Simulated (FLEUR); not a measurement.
# MnPt: a ladder in the smearing, part 2 of 4

Two starts of MnPt are run at each rung of the smearing. Which rung is enough?

FLEUR MaX-R8.1; PBE; all-electron FLAPW, Dirac cores, scalar-relativistic bands.

So far, largest spin moment in the muffin-tin sphere (μB): step 2 (rung 1 (width 0.5 eV), start ferro +) 2.80; step 3 (rung 1 (width 0.5 eV), start antiferro q=(1/2,1/2,0) +-) 3.07.

### Step 4. Rung 2 (width 0.25 eV), start ferro +

The k list default-1 (kpts.xml, not shown) is a Γ-centred 10×10×10 mesh.

Input file inp.xml:

```
<?xml version="1.0" encoding="UTF-8" standalone="no"?>
<fleurInput fleurInputVersion="0.39">
   <comment>
      MnPt
   </comment>
   <calculationSetup>
      <cutoffs Kmax="3.6" Gmax="10.8" GmaxXC="10.8" numbands="0"/>
      <scfLoop itmax="90" minDistance="0.00002" maxIterBroyd="15" imix="Anderson" alpha="0.05" precondParam="0.0" spinf="2.0" sdNocoIR="T"/>
      <coreElectrons ctail="T" frcor="F" kcrel="0" coretail_lmax="0"/>
      <xcFunctional name="pbe" relativisticCorrections="F"/>
      <magnetism jspins="2"/>
      <soc l_soc="F" theta="0.0" phi="0.0" spav="F"/>
      <expertModes spex="0" secvar="F"/>
      <geometryOptimization l_f="F" forcealpha="1.0" forcemix="BFGS" epsdisp="0.00001" epsforce="0.00001"/>
      <ldaU l_linMix="F" mixParam="0.05" spinf="1.0"/>
   </calculationSetup>
   <cell>
      <bzIntegration valenceElectrons="31.0" mode="hist" fermiSmearingEnergy="0.00918733">
         <kPointListSelection listName="default-1"/>
         <xi:include xmlns:xi="http://www.w3.org/2001/XInclude" href="kpts.xml"> </xi:include>
      </bzIntegration>
      <xi:include xmlns:xi="http://www.w3.org/2001/XInclude" href="sym.xml"> </xi:include>
      <bulkLattice scale="1.0">
         <bravaisMatrix>
            <row-1>    5.3479249326179996     0.0000000000000000     0.0000000000000000</row-1>
            <row-2>    0.0000000000000000     5.3479249326179996     0.0000000000000000</row-2>
            <row-3>    0.0000000000000000     0.0000000000000000     6.9163976160359999</row-3>
         </bravaisMatrix>
      </bulkLattice>
   </cell>
   <atomSpecies>
      <species name="Manganese 3.500" element="Mn" atomicNumber="25">
         <mtSphere radius="2.5" gridPoints="827" logIncrement="0.015"/>
         <atomicCutoffs lmax="10" lnonsphr="8"/>
         <electronConfig flipSpins="F">
            <coreConfig>(1s1/2) (2s1/2) (2p1/2) (2p3/2)</coreConfig>
            <valenceConfig>(3s1/2) (3p1/2) (3p3/2) (4s1/2) (3d3/2) (3d5/2)</valenceConfig>
            <stateOccupation state="(3d3/2)" spinUp="1.25" spinDown="0.75"/>
            <stateOccupation state="(3d5/2)" spinUp="3.0" spinDown="0.0"/>
         </electronConfig>
         <energyParameters s="4" p="4" d="3" f="4"/>
         <lo type="SCLO" l="0" n="3" eDeriv="0"/>
         <lo type="SCLO" l="1" n="3" eDeriv="0"/>
      </species>
      <species name="Platinum (Pt)" element="Pt" atomicNumber="78">
         <mtSphere radius="2.5" gridPoints="827" logIncrement="0.016"/>
         <atomicCutoffs lmax="10" lnonsphr="8"/>
         <electronConfig flipSpins="F">
            <coreConfig>(1s1/2) (2s1/2) (2p1/2) (2p3/2) (3s1/2) (3p1/2) (3p3/2) (4s1/2) (3d3/2) (3d5/2) (4p1/2) (4p3/2) (5s1/2) (4d3/2) (4d5/2) (4f5/2) (4f7/2)</coreConfig>
            <valenceConfig>(5p1/2) (5p3/2) (6s1/2) (5d3/2) (5d5/2)</valenceConfig>
            <stateOccupation state="(6s1/2)" spinUp="0.500000" spinDown="0.500000"/>
            <stateOccupation state="(5d3/2)" spinUp="1.800000" spinDown="1.800000"/>
            <stateOccupation state="(5d5/2)" spinUp="2.700000" spinDown="2.700000"/>
         </electronConfig>
         <energyParameters s="6" p="6" d="5" f="5"/>
         <lo type="SCLO" l="1" n="5" eDeriv="0"/>
      </species>
   </atomSpecies>
   <atomGroups>
      <atomGroup species="Manganese 3.500">
         <relPos label="                   1">.0000000000 .0000000000 .0000000000</relPos>
         <force calculate="T" relaxXYZ="TTT"/>
      </atomGroup>
      <atomGroup species="Platinum (Pt)">
         <relPos label="                   2">1.000/2.000 1.000/2.000 1.000/2.000</relPos>
         <force calculate="T" relaxXYZ="TTT"/>
      </atomGroup>
   </atomGroups>
   <output dos="F" band="F" slice="F">
      <bandDOS minEnergy="-.5*Htr" maxEnergy="0.5*Htr" sigma="0.015" storeEVData="T"/>
      <plotting iplot="0" polar="F">
         <plot TwoD="T" vec1="  1.0  0.0  0.0" vec2="  0.0  1.0  0.0" vec3="  0.0  0.0  1.0" zero="  0.0  0.0  0.0" file="plot"/>
      </plotting>
      <moessbauerParams electricFieldGradient="F" isomerShift="F" coreHyperfine="F" valenceHyperfine="F"/>
   </output>
</fleurInput>
```

Input file crystal.txt:

```
MnPt
&input film=F cartesian=F /
2.83000000000  0.00000000000  0.00000000000
0.00000000000  2.83000000000  0.00000000000
0.00000000000  0.00000000000  3.66000000000
1.8897261246
1.0 1.0 1.0

2
25 0.00000000000  0.00000000000  0.00000000000 : 3.500
78 0.50000000000  0.50000000000  0.50000000000

&kpt div1=10 div2=10 div3=10 gamma=T /
```

Command:

```sh
$ OMP_NUM_THREADS=1 inpgen -f crystal.txt > inpgen.log  # inp.xml is then edited as shown
$ OMP_NUM_THREADS=1 mpirun -n 2 fleur_MPI > fleur.log
```

Output:

```text
[banner, memory and clock lines left out]
Welcome to FLEUR        (www.flapw.de)
      MaX-Release 8.1          (www.max-centre.eu)

 ========== k-point set info ==========
 Selected k-point list: default-1
 k-point list type: mesh
 10 x 10 x 10
 Number of k points: 126

 [... set-up left out ...]
 Iteration:     1   Distance:      29.32486532 me/bohr^3
 Iteration:     2   Distance:      16.49793701 me/bohr^3
 Iteration:     3   Distance:      10.87426406 me/bohr^3
 Iteration:     4   Distance:       6.96504442 me/bohr^3
 Iteration:     5   Distance:       5.06125807 me/bohr^3
[...]
<sumOfEigenvalues value="   -11999.7060300349">
               <coreElectrons value="-11982.2607622386"/>
               <valenceElectrons value="-17.4452677963"/>
            </sumOfEigenvalues>
         [... left out ...]
            <freeEnergy value="-19605.4134855929"/>
            <extrapolationTo0K value="-19605.4069624063"/>
         </totalEnergy>
         <densityConvergence units="me/bohr^3">
            <chargeDensity spin="1" distance="0.0000056166"/>
            <chargeDensity spin="2" distance="0.0000042414"/>
            <overallChargeDensity distance="0.0000037299"/>
            <spinDensity distance="0.0000092282"/>
         </densityConvergence>
      </iteration>
```

It took 59 s on 2 MPI ranks of Arm Neoverse V2, shared host; peak memory 0.17 GiB.

Read from the output:

| Item | Value |
| --- | --- |
| free energy | -533490.4789 eV |
| program's band gap on this mesh (in a metal only a level spacing) | 0.001848 eV |
| magnetization | 3.917 μB |
| final state | ferromagnetic |
| largest moment | 3.600 μB |

The largest moment moves by +0.80 μB from rung 1, at 0.78 times its CPU time.

### Step 5. Rung 2 (width 0.25 eV), start antiferro q=(1/2,1/2,0) +-

The k list default-1 (kpts.xml, not shown) is a Γ-centred 5×10×10 mesh.

inp.xml, as its differences from that of step 4:

```diff
@@ -17,3 +17,3 @@
    <cell>
-      <bzIntegration valenceElectrons="31.0" mode="hist" fermiSmearingEnergy="0.00918733">
+      <bzIntegration valenceElectrons="62.0" mode="hist" fermiSmearingEnergy="0.00918733">
          <kPointListSelection listName="default-1"/>
@@ -24,4 +24,4 @@
          <bravaisMatrix>
-            <row-1>    5.3479249326179996     0.0000000000000000     0.0000000000000000</row-1>
-            <row-2>    0.0000000000000000     5.3479249326179996     0.0000000000000000</row-2>
+            <row-1>   10.6958498652359992     0.0000000000000000     0.0000000000000000</row-1>
+            <row-2>    5.3479249326179996     5.3479249326179996     0.0000000000000000</row-2>
             <row-3>    0.0000000000000000     0.0000000000000000     6.9163976160359999</row-3>
@@ -39,2 +39,15 @@
             <stateOccupation state="(3d5/2)" spinUp="3.0" spinDown="0.0"/>
+         </electronConfig>
+         <energyParameters s="4" p="4" d="3" f="4"/>
+         <lo type="SCLO" l="0" n="3" eDeriv="0"/>
+         <lo type="SCLO" l="1" n="3" eDeriv="0"/>
+      </species>
+      <species name="Manganese -3.500" element="Mn" atomicNumber="25">
+         <mtSphere radius="2.5" gridPoints="827" logIncrement="0.015"/>
+         <atomicCutoffs lmax="10" lnonsphr="8"/>
+         <electronConfig flipSpins="F">
+            <coreConfig>(1s1/2) (2s1/2) (2p1/2) (2p3/2)</coreConfig>
+            <valenceConfig>(3s1/2) (3p1/2) (3p3/2) (4s1/2) (3d3/2) (3d5/2)</valenceConfig>
+            <stateOccupation state="(3d3/2)" spinUp="0.75" spinDown="1.25"/>
+            <stateOccupation state="(3d5/2)" spinUp="0.0" spinDown="3.0"/>
          </electronConfig>
@@ -63,4 +76,9 @@
       </atomGroup>
+      <atomGroup species="Manganese -3.500">
+         <relPos label="                   2">1.000/2.000 .0000000000 .0000000000</relPos>
+         <force calculate="T" relaxXYZ="TTT"/>
+      </atomGroup>
       <atomGroup species="Platinum (Pt)">
-         <relPos label="                   2">1.000/2.000 1.000/2.000 1.000/2.000</relPos>
+         <relPos label="                   3">.0000000000 1.000/2.000 1.000/2.000</relPos>
+         <relPos label="                   4">1.000/2.000 1.000/2.000 1.000/2.000</relPos>
          <force calculate="T" relaxXYZ="TTT"/>
```

Input file crystal.txt:

```
MnPt
&input film=F cartesian=F /
5.66000000000  0.00000000000  0.00000000000
2.83000000000  2.83000000000  0.00000000000
0.00000000000  0.00000000000  3.66000000000
1.8897261246
1.0 1.0 1.0

4
25 0.00000000000  0.00000000000  0.00000000000 : 3.500
25 0.50000000000  0.00000000000  0.00000000000 : -3.500
78 0.00000000000  0.50000000000  0.50000000000
78 0.50000000000  0.50000000000  0.50000000000

&kpt div1=5 div2=10 div3=10 gamma=T /
```

Output:

```text
[banner, memory and clock lines left out]
Welcome to FLEUR        (www.flapw.de)
      MaX-Release 8.1          (www.max-centre.eu)

 ========== k-point set info ==========
 Selected k-point list: default-1
 k-point list type: mesh
 5 x 10 x 10
 Number of k points: 108

 [... set-up left out ...]
 Iteration:     1   Distance:      26.78145018 me/bohr^3
 Iteration:     2   Distance:      15.83442195 me/bohr^3
 Iteration:     3   Distance:      10.98625007 me/bohr^3
 Iteration:     4   Distance:       6.81789346 me/bohr^3
 Iteration:     5   Distance:       5.10976844 me/bohr^3
[...]
<sumOfEigenvalues value="   -23999.5275584216">
               <coreElectrons value="-23964.4641796259"/>
               <valenceElectrons value="-35.0633787957"/>
            </sumOfEigenvalues>
         [... left out ...]
            <freeEnergy value="-39210.8460267645"/>
            <extrapolationTo0K value="-39210.8379671019"/>
         </totalEnergy>
         <densityConvergence units="me/bohr^3">
            <chargeDensity spin="1" distance="0.0000071851"/>
            <chargeDensity spin="2" distance="0.0000071470"/>
            <overallChargeDensity distance="0.0000093993"/>
            <spinDensity distance="0.0000108196"/>
         </densityConvergence>
      </iteration>
```

Elapsed: 4.2 min, on 2 MPI ranks; peak memory 0.22 GiB.

Read from the output:

```
free energy                                                       : -1066981.4763 eV
program's band gap on this mesh (in a metal only a level spacing) : 1.00e-9 eV
magnetization                                                     : 0 μB
final state                                                       : antiferromagnetic
largest moment                                                    : 3.676 μB
```

This start lies -259.3 meV a seeded atom from the first, a change of -140.0 meV since rung 1; its largest moment is 3.68 μB.

### Step 6. Rung 3 (width 0.12 eV), start ferro +

The k list default-1 (kpts.xml, not shown) is a Γ-centred 10×10×10 mesh.

inp.xml, as its differences from that of step 5:

```diff
@@ -17,3 +17,3 @@
    <cell>
-      <bzIntegration valenceElectrons="62.0" mode="hist" fermiSmearingEnergy="0.00918733">
+      <bzIntegration valenceElectrons="31.0" mode="hist" fermiSmearingEnergy="0.00440992">
          <kPointListSelection listName="default-1"/>
@@ -24,4 +24,4 @@
          <bravaisMatrix>
-            <row-1>   10.6958498652359992     0.0000000000000000     0.0000000000000000</row-1>
-            <row-2>    5.3479249326179996     5.3479249326179996     0.0000000000000000</row-2>
+            <row-1>    5.3479249326179996     0.0000000000000000     0.0000000000000000</row-1>
+            <row-2>    0.0000000000000000     5.3479249326179996     0.0000000000000000</row-2>
             <row-3>    0.0000000000000000     0.0000000000000000     6.9163976160359999</row-3>
@@ -39,15 +39,2 @@
             <stateOccupation state="(3d5/2)" spinUp="3.0" spinDown="0.0"/>
-         </electronConfig>
-         <energyParameters s="4" p="4" d="3" f="4"/>
-         <lo type="SCLO" l="0" n="3" eDeriv="0"/>
-         <lo type="SCLO" l="1" n="3" eDeriv="0"/>
-      </species>
-      <species name="Manganese -3.500" element="Mn" atomicNumber="25">
-         <mtSphere radius="2.5" gridPoints="827" logIncrement="0.015"/>
-         <atomicCutoffs lmax="10" lnonsphr="8"/>
-         <electronConfig flipSpins="F">
-            <coreConfig>(1s1/2) (2s1/2) (2p1/2) (2p3/2)</coreConfig>
-            <valenceConfig>(3s1/2) (3p1/2) (3p3/2) (4s1/2) (3d3/2) (3d5/2)</valenceConfig>
-            <stateOccupation state="(3d3/2)" spinUp="0.75" spinDown="1.25"/>
-            <stateOccupation state="(3d5/2)" spinUp="0.0" spinDown="3.0"/>
          </electronConfig>
@@ -76,9 +63,4 @@
       </atomGroup>
-      <atomGroup species="Manganese -3.500">
-         <relPos label="                   2">1.000/2.000 .0000000000 .0000000000</relPos>
-         <force calculate="T" relaxXYZ="TTT"/>
-      </atomGroup>
       <atomGroup species="Platinum (Pt)">
-         <relPos label="                   3">.0000000000 1.000/2.000 1.000/2.000</relPos>
-         <relPos label="                   4">1.000/2.000 1.000/2.000 1.000/2.000</relPos>
+         <relPos label="                   2">1.000/2.000 1.000/2.000 1.000/2.000</relPos>
          <force calculate="T" relaxXYZ="TTT"/>
```

Input file crystal.txt:

```
MnPt
&input film=F cartesian=F /
2.83000000000  0.00000000000  0.00000000000
0.00000000000  2.83000000000  0.00000000000
0.00000000000  0.00000000000  3.66000000000
1.8897261246
1.0 1.0 1.0

2
25 0.00000000000  0.00000000000  0.00000000000 : 3.500
78 0.50000000000  0.50000000000  0.50000000000

&kpt div1=10 div2=10 div3=10 gamma=T /
```

Output:

```text
[banner, memory and clock lines left out]
Welcome to FLEUR        (www.flapw.de)
      MaX-Release 8.1          (www.max-centre.eu)

 ========== k-point set info ==========
 Selected k-point list: default-1
 k-point list type: mesh
 10 x 10 x 10
 Number of k points: 126

 [... set-up left out ...]
 Iteration:     1   Distance:      29.08475954 me/bohr^3
 Iteration:     2   Distance:      16.34617935 me/bohr^3
 Iteration:     3   Distance:      10.85501419 me/bohr^3
 Iteration:     4   Distance:       7.10909203 me/bohr^3
 Iteration:     5   Distance:       7.27697390 me/bohr^3
[...]
<sumOfEigenvalues value="   -11999.4949784666">
               <coreElectrons value="-11982.0629899489"/>
               <valenceElectrons value="-17.4319885177"/>
            </sumOfEigenvalues>
         [... left out ...]
            <freeEnergy value="-19605.4089231668"/>
            <extrapolationTo0K value="-19605.4077806451"/>
         </totalEnergy>
         <densityConvergence units="me/bohr^3">
            <chargeDensity spin="1" distance="0.0000100436"/>
            <chargeDensity spin="2" distance="0.0000116735"/>
            <overallChargeDensity distance="0.0000153747"/>
            <spinDensity distance="0.0000154242"/>
         </densityConvergence>
      </iteration>
```

The job ended after 52 s (2 MPI ranks; peak memory 0.17 GiB; 1.7 min of CPU time).

Numbers from this step:

* free energy: -533490.3547 eV
* program's band gap on this mesh (in a metal only a level spacing): 0.01929 eV
* magnetization: 4.162 μB
* final state: ferromagnetic
* largest moment: 3.777 μB

The largest moment moves by +0.18 μB from rung 2, at 0.87 times its CPU time.

### Step 7. Rung 3 (width 0.12 eV), start antiferro q=(1/2,1/2,0) +-

The k list default-1 (kpts.xml, not shown) is a Γ-centred 5×10×10 mesh.

inp.xml, as its differences from that of step 6:

```diff
@@ -17,3 +17,3 @@
    <cell>
-      <bzIntegration valenceElectrons="31.0" mode="hist" fermiSmearingEnergy="0.00440992">
+      <bzIntegration valenceElectrons="62.0" mode="hist" fermiSmearingEnergy="0.00440992">
          <kPointListSelection listName="default-1"/>
@@ -24,4 +24,4 @@
          <bravaisMatrix>
-            <row-1>    5.3479249326179996     0.0000000000000000     0.0000000000000000</row-1>
-            <row-2>    0.0000000000000000     5.3479249326179996     0.0000000000000000</row-2>
+            <row-1>   10.6958498652359992     0.0000000000000000     0.0000000000000000</row-1>
+            <row-2>    5.3479249326179996     5.3479249326179996     0.0000000000000000</row-2>
             <row-3>    0.0000000000000000     0.0000000000000000     6.9163976160359999</row-3>
@@ -39,2 +39,15 @@
             <stateOccupation state="(3d5/2)" spinUp="3.0" spinDown="0.0"/>
+         </electronConfig>
+         <energyParameters s="4" p="4" d="3" f="4"/>
+         <lo type="SCLO" l="0" n="3" eDeriv="0"/>
+         <lo type="SCLO" l="1" n="3" eDeriv="0"/>
+      </species>
+      <species name="Manganese -3.500" element="Mn" atomicNumber="25">
+         <mtSphere radius="2.5" gridPoints="827" logIncrement="0.015"/>
+         <atomicCutoffs lmax="10" lnonsphr="8"/>
+         <electronConfig flipSpins="F">
+            <coreConfig>(1s1/2) (2s1/2) (2p1/2) (2p3/2)</coreConfig>
+            <valenceConfig>(3s1/2) (3p1/2) (3p3/2) (4s1/2) (3d3/2) (3d5/2)</valenceConfig>
+            <stateOccupation state="(3d3/2)" spinUp="0.75" spinDown="1.25"/>
+            <stateOccupation state="(3d5/2)" spinUp="0.0" spinDown="3.0"/>
          </electronConfig>
@@ -63,4 +76,9 @@
       </atomGroup>
+      <atomGroup species="Manganese -3.500">
+         <relPos label="                   2">1.000/2.000 .0000000000 .0000000000</relPos>
+         <force calculate="T" relaxXYZ="TTT"/>
+      </atomGroup>
       <atomGroup species="Platinum (Pt)">
-         <relPos label="                   2">1.000/2.000 1.000/2.000 1.000/2.000</relPos>
+         <relPos label="                   3">.0000000000 1.000/2.000 1.000/2.000</relPos>
+         <relPos label="                   4">1.000/2.000 1.000/2.000 1.000/2.000</relPos>
          <force calculate="T" relaxXYZ="TTT"/>
```

Input file crystal.txt:

```
MnPt
&input film=F cartesian=F /
5.66000000000  0.00000000000  0.00000000000
2.83000000000  2.83000000000  0.00000000000
0.00000000000  0.00000000000  3.66000000000
1.8897261246
1.0 1.0 1.0

4
25 0.00000000000  0.00000000000  0.00000000000 : 3.500
25 0.50000000000  0.00000000000  0.00000000000 : -3.500
78 0.00000000000  0.50000000000  0.50000000000
78 0.50000000000  0.50000000000  0.50000000000

&kpt div1=5 div2=10 div3=10 gamma=T /
```

Output:

```text
[banner, memory and clock lines left out]
Welcome to FLEUR        (www.flapw.de)
      MaX-Release 8.1          (www.max-centre.eu)

 ========== k-point set info ==========
 Selected k-point list: default-1
 k-point list type: mesh
 5 x 10 x 10
 Number of k points: 108

 [... set-up left out ...]
 Iteration:     1   Distance:      25.37483375 me/bohr^3
 Iteration:     2   Distance:      15.64932226 me/bohr^3
 Iteration:     3   Distance:      10.87063572 me/bohr^3
 Iteration:     4   Distance:       6.73856674 me/bohr^3
 Iteration:     5   Distance:       5.53166589 me/bohr^3
[...]
<sumOfEigenvalues value="   -23999.3135507752">
               <coreElectrons value="-23964.2391689770"/>
               <valenceElectrons value="-35.0743817982"/>
            </sumOfEigenvalues>
         [... left out ...]
            <freeEnergy value="-39210.8414197287"/>
            <extrapolationTo0K value="-39210.8405999259"/>
         </totalEnergy>
         <densityConvergence units="me/bohr^3">
            <chargeDensity spin="1" distance="0.0000018335"/>
            <chargeDensity spin="2" distance="0.0000018349"/>
            <overallChargeDensity distance="0.0000032011"/>
            <spinDensity distance="0.0000017916"/>
         </densityConvergence>
      </iteration>
```

It took 3.9 min on 2 MPI ranks; peak memory 0.26 GiB; 7.9 min of CPU time.

This step gave:

| Quantity | Value |
| --- | --- |
| free energy | -1066981.3509 eV |
| magnetization | 0 μB |
| final state | antiferromagnetic |
| largest moment | 3.770 μB |

This start lies -320.7 meV a seeded atom from the first, a change of -61.5 meV since rung 2; its largest moment is 3.77 μB.

[end of part 2 of 4]

[Logs and program files are shortened in this print: banners, set-up blocks, solver, clock and traceback lines can be left out without a mark of their own.]

[Logs are printed without paths, hosts, clocks, repeated set-up lines and the standing remarks that a program may print on its own settings, such as how far it seeks lower states.]

[Hosts, paths, dates, database ids (printed as entryN), source tags and the programs' standing remarks are cut or masked in the printed files.]

[Where a cell is said to come from a database of computed structures, the database is the Materials Project.]
